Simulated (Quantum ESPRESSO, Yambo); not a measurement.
A series of runs on PbS (Galena).

The database entry behind the starting cell differs from later determinations by our own check (about 0.1 % short), so it need not match the best structure at ambient conditions.

```xyz
2
Lattice="0.0000 2.9657 2.9657 2.9657 0.0000 2.9657 2.9657 2.9657 0.0000" Properties=species:S:1:pos:R:3 pbc="T T T"
Pb    0.0000    0.0000    0.0000
S     2.9657    2.9657    2.9657
```

The cell and positions come from the Crystallography Open Database and are kept as given unless a step says otherwise. Spin-orbit coupling is left out unless a run names it.

G0W0 on PBE (4×4×4 mesh, Godby-Needs plasmon pole) with the bands raised and the other setting held. Program: Yambo 5.3.0.

```tsv
run	1000 / bands	G0W0 gap (eV)
482 bands, screening to 210.9 eV	2.075	0.712
231 bands, screening to 210.9 eV	4.329	0.668
132 bands, screening to 210.9 eV	7.576	0.605
72 bands, screening to 210.9 eV	13.89	0.525
41 bands, screening to 210.9 eV	24.39	0.399
```

Fit the values against 1000 / bands by a straight line and predict the withheld run, 349 bands, screening to 210.9 eV (1000 / bands = 2.865). How good is the prediction?

Least squares: the means are x = 10.45 and y = 0.582 eV; Σ(x − x̄)(y − ȳ) = -4.428 and Σ(x − x̄)² = 322, so the slope is -0.01375.

G0W0: 0.725 −0.01375 x eV, with an r.m.s. residual of 0.011 eV. It predicts 0.686 eV; the run gave 0.699 eV, a miss of +0.013 eV, 4 % of the range of the series. The prediction is good.

An intercept here is a limit in this one setting alone. Bands and cutoff are coupled, so one setting never gives the basis limit.

Limits: not at the basis limit; model gap, bands may invert with spin-orbit coupling; no spin-orbit coupling; coarse k mesh.

Wall times in the study that this comes from, which may hold more runs than are used here (PBE, PbS, 2 atoms, cutoff 76 Ry), all on 4 MPI ranks of Arm Neoverse V1, shared host:

| program | run | k-mesh | bands | screening cutoff | frequencies | wall time |
| --- | --- | --- | --- | --- | --- | --- |
| Quantum ESPRESSO's pw.x | SCF | 6×6×6 | – | – | – | 7.1 s |
| Quantum ESPRESSO's pw.x | states at fixed density | 4×4×4 | 482 | – | – | 75 s |

Each time is that of one step. Some steps read the files of earlier runs, which need not all be listed here.

[Paths, hosts, dates, memory and timing lines, banners, echoed tables and standing remarks are left out of the program output.]

[Logs are printed without paths, hosts, clocks, repeated set-up lines and the standing remarks that a program may print on its own settings, such as how far it seeks lower states.]

[Runs of the session that timed out or met a known fault of the program may be left out.]

[Hosts, paths, dates, database ids (printed as entryN), source tags and the programs' standing remarks are cut or masked in the printed files.]

[This study's Quantum ESPRESSO runs used version 7.5.]
